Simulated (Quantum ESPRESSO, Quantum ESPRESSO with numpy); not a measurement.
# CsI: polar coupling, polarons and model mobilities, part 2 of 2

Aim: how strongly do carriers in CsI couple to the lattice, and what mobility can be expected?

Quantum ESPRESSO 7.5; DFT PBE, scalar-relativistic, plane waves, PseudoDojo norm-conserving pseudopotentials, table sr-pbe-0.4.1-standard.

So far. Step 4 (Deformation potentials): One per cent more volume, by uniform scaling, moves the gap of 3.88 eV by -33 meV. Step 5 (Zone-centre phonons and dielectric response): The ε∞ is isotropic, 3.36. Mean Born charge (rows field, columns displacement), before the sum rule: Cs1 1.32, I2 -1.33 e.

### 6. dynmat.x (continued)

Unit eigenvectors of the mass-weighted matrix after the sum rule; no LO-TO term. The modes at Γ (shares of kinetic energy by element, %):

```
mode  frequency (cm⁻¹)          symmetry  Cs %  I %
   1               0.0  T_1u G_15 G_4- I    51   49
   2               0.0  T_1u G_15 G_4- I    51   49
   3               0.0  T_1u G_15 G_4- I    51   49
   4              57.0  T_1u G_15 G_4- I    49   51
   5              57.0  T_1u G_15 G_4- I    49   51
   6              57.0  T_1u G_15 G_4- I    49   51
```

Each mode apart, no LO-TO term. Infrared lines, with heights relative to the strongest:

```
position (cm⁻¹)  lines merged             label  IR intensity, relative
             57             3  T_1u G_15 G_4- I                     100
```

ε₀ (ions relaxed, fixed cell):

```
7.67 0.00 0.00
0.00 7.67 0.00
0.00 0.00 7.67
```

The highest mode in this list at Γ, 57.0 cm⁻¹, has its largest share on I (51 % of the kinetic energy). The infrared spectrum is led by the line at 57 cm⁻¹ (T_1u G_15 G_4- I).

### 7. Zone-centre modes with the field of longitudinal waves

dynmat.in

```
 &input
    fildyn='g.dyn',
    asr='simple',
    fileig='dynmat.eig',
    q(1)=1.0,
    q(2)=0.0,
    q(3)=0.0,
 /
```

On the command line:

```sh
$ dynmat.x -in dynmat.in > dynmat.out
```

Output:

```text
[banner, memory and clock lines left out]
Program DYNMAT v.7.5

     Reading Dynamical Matrix from file g.dyn
     ...Force constants read
     ...epsilon and Z* read

     Polarizability (A^3 units)
     multiply by 0.559794 for Clausius-Mossotti correction
        17.879143    0.000000    0.000000
         0.000000   17.879143    0.000000
         0.000000    0.000000   17.879143

     IR activities are in (D/A)^2/amu units

# mode   [cm-1]    [THz]      IR
    1     -0.00   -0.0000    0.0000
    2     -0.00   -0.0000    0.0000
    3     -0.00   -0.0000    0.0000
    4     56.98    1.7083    0.6252
    5     56.98    1.7083    0.6252
    6     86.11    2.5815    0.6252
```

It took 0.46 s on 1 thread of Arm Neoverse V1, shared host; peak memory 0.21 GiB.

Numbers from this step:

```yaml
frequencies: 0, 0, 0, 56.98, 56.98, 86.11 cm⁻¹
```

### 8. Models fed with these numbers

The masses and dielectric data now enter closed formulas: Feynman's polaron for polar coupling.

This step: DFT PBE, scalar-relativistic, plane waves, PseudoDojo norm-conserving pseudopotentials, table sr-pbe-0.4.1-standard (Quantum ESPRESSO with numpy post-processing).

This step gave:

```yaml
electron_hydrogenic_level: 64.8 meV, effective-mass donor or acceptor, conductivity mass and static constant
electron_bohr_radius: 14.5 Å
```

Isotropic Froehlich model, one effective LO mode; binding, v, w, mass and radius near 0 K, while the mobility takes v and w at 300 K. Polarons, by row:

```
 carrier  Froehlich alpha  alpha hw (meV)  Feynman binding energy (meV)     v     w  model mass v²/w² (band masses)  radius (Å)  Hellwarth mobility at 300 K (cm²/Vs)
electron             3.16            33.8                          35.6  3.42  2.47                            1.91        48.5                                  36.7
    hole             7.26            77.5                          91.6  6.32   1.5                            17.7          11                                  2.38
```

Polar modes alone. The electron mobility, Hellwarth polaron by temperature:

```
temperature (K)  electron mobility, Hellwarth polaron (cm²/Vs)
            100                                           64.4
            150                                           49.7
            200                                           43.3
            300                                           36.7
            400                                           32.9
            500                                           30.3
            700                                           26.7
```

Polar modes alone. Table of hole mobility, Hellwarth polaron by temperature:

```
temperature (K)  hole mobility, Hellwarth polaron (cm²/Vs)
            100                                       2.51
            150                                       2.28
            200                                       2.31
            300                                       2.38
            400                                        2.4
            500                                       2.38
            700                                        2.3
```

Formulas: α = (e²/4πε₀ħ)(1/ε∞ − 1/ε₀)√(m/2ħω) with the density-of-states mass of one valley; Feynman's variational v and w at temperature (Ōsaka), with Hellwarth's mobility on the conductivity mass; acoustic rate ∝ D² kT g(E)/C; Brooks–Herring impurities; elastic rates added at each energy, and the polar term solved with its in-scattering on Rode's ladder of energies E ± ħω; hydrogenic level 13.6 eV · m/ε₀² on the conductivity mass.

The models took:

| Quantity | Value |
| --- | --- |
| masses from | DFT PBE, scalar-relativistic, plane waves, PseudoDojo norm-conserving pseudopotentials, table sr-pbe-0.4.1-standard  |
| coupling from | DFT PBE, scalar-relativistic, plane waves, PseudoDojo norm-conserving pseudopotentials, table sr-pbe-0.4.1-standard  |
| ε∞ | 3.359  |
| ε static | 7.671  |
| LO energy | 10.68 meV, effective (Hellwarth-Biaggio B) |
| longitudinal modulus | 23.7 GPa |
| potential reference | deepest semicore band  |
| electron DOS mass | 0.28 m_e, one valley and band |
| electron conductivity mass | 0.28 m_e |
| electron valleys or bands | 1  |
| hole DOS mass | 1.48 m_e, one valley and band |
| hole conductivity mass | 0.942 m_e |
| hole valleys or bands | 3  |

### 9. Outcome

```json
{"electron polaron": "α = 3.16, binding 35.6 meV, Hellwarth mobility (polar modes) 36.7 cm²/Vs at 300 K", "hole polaron": "α = 7.26, binding 91.6 meV, Hellwarth mobility (polar modes) 2.38 cm²/Vs at 300 K", "electron hydrogenic level": "64.8 meV, effective-mass donor or acceptor, conductivity mass and static constant", "electron bohr radius": "14.5 Å"}
```

The electron couples with intermediate strength, and forms a large polaron of raised mass. The hole couples strongly (α over 6): the continuum model fails near the lattice spacing, and a small polaron is likely. No relaxation-time mobility is given for the electron: its polar coupling is too strong for a scattering picture. No relaxation-time mobility is given for the hole: its polar coupling is too strong for a scattering picture. The continuum model cannot tell whether a carrier traps itself on a few atoms, as holes do in many halides and oxides. These are closed-form models on parabolic, isotropic bands, good for trends. They leave out intervalley, optical deformation and piezoelectric scattering, so where polar coupling is weak the mobilities can be several times too high, for holes up to ten times. Semilocal functionals usually give gaps that are too small, and light masses that are too light along with them. Spin–orbit coupling is left out, which can shift and split bands of the heavier elements.

[Launcher and loader lines and one remark on files are left out of these logs.]

[Logs are printed without paths, hosts, clocks, repeated set-up lines and the standing remarks that a program may print on its own settings, such as how far it seeks lower states.]

[Hosts, paths, dates, database ids (printed as entryN), source tags and the programs' standing remarks are cut or masked in the printed files.]
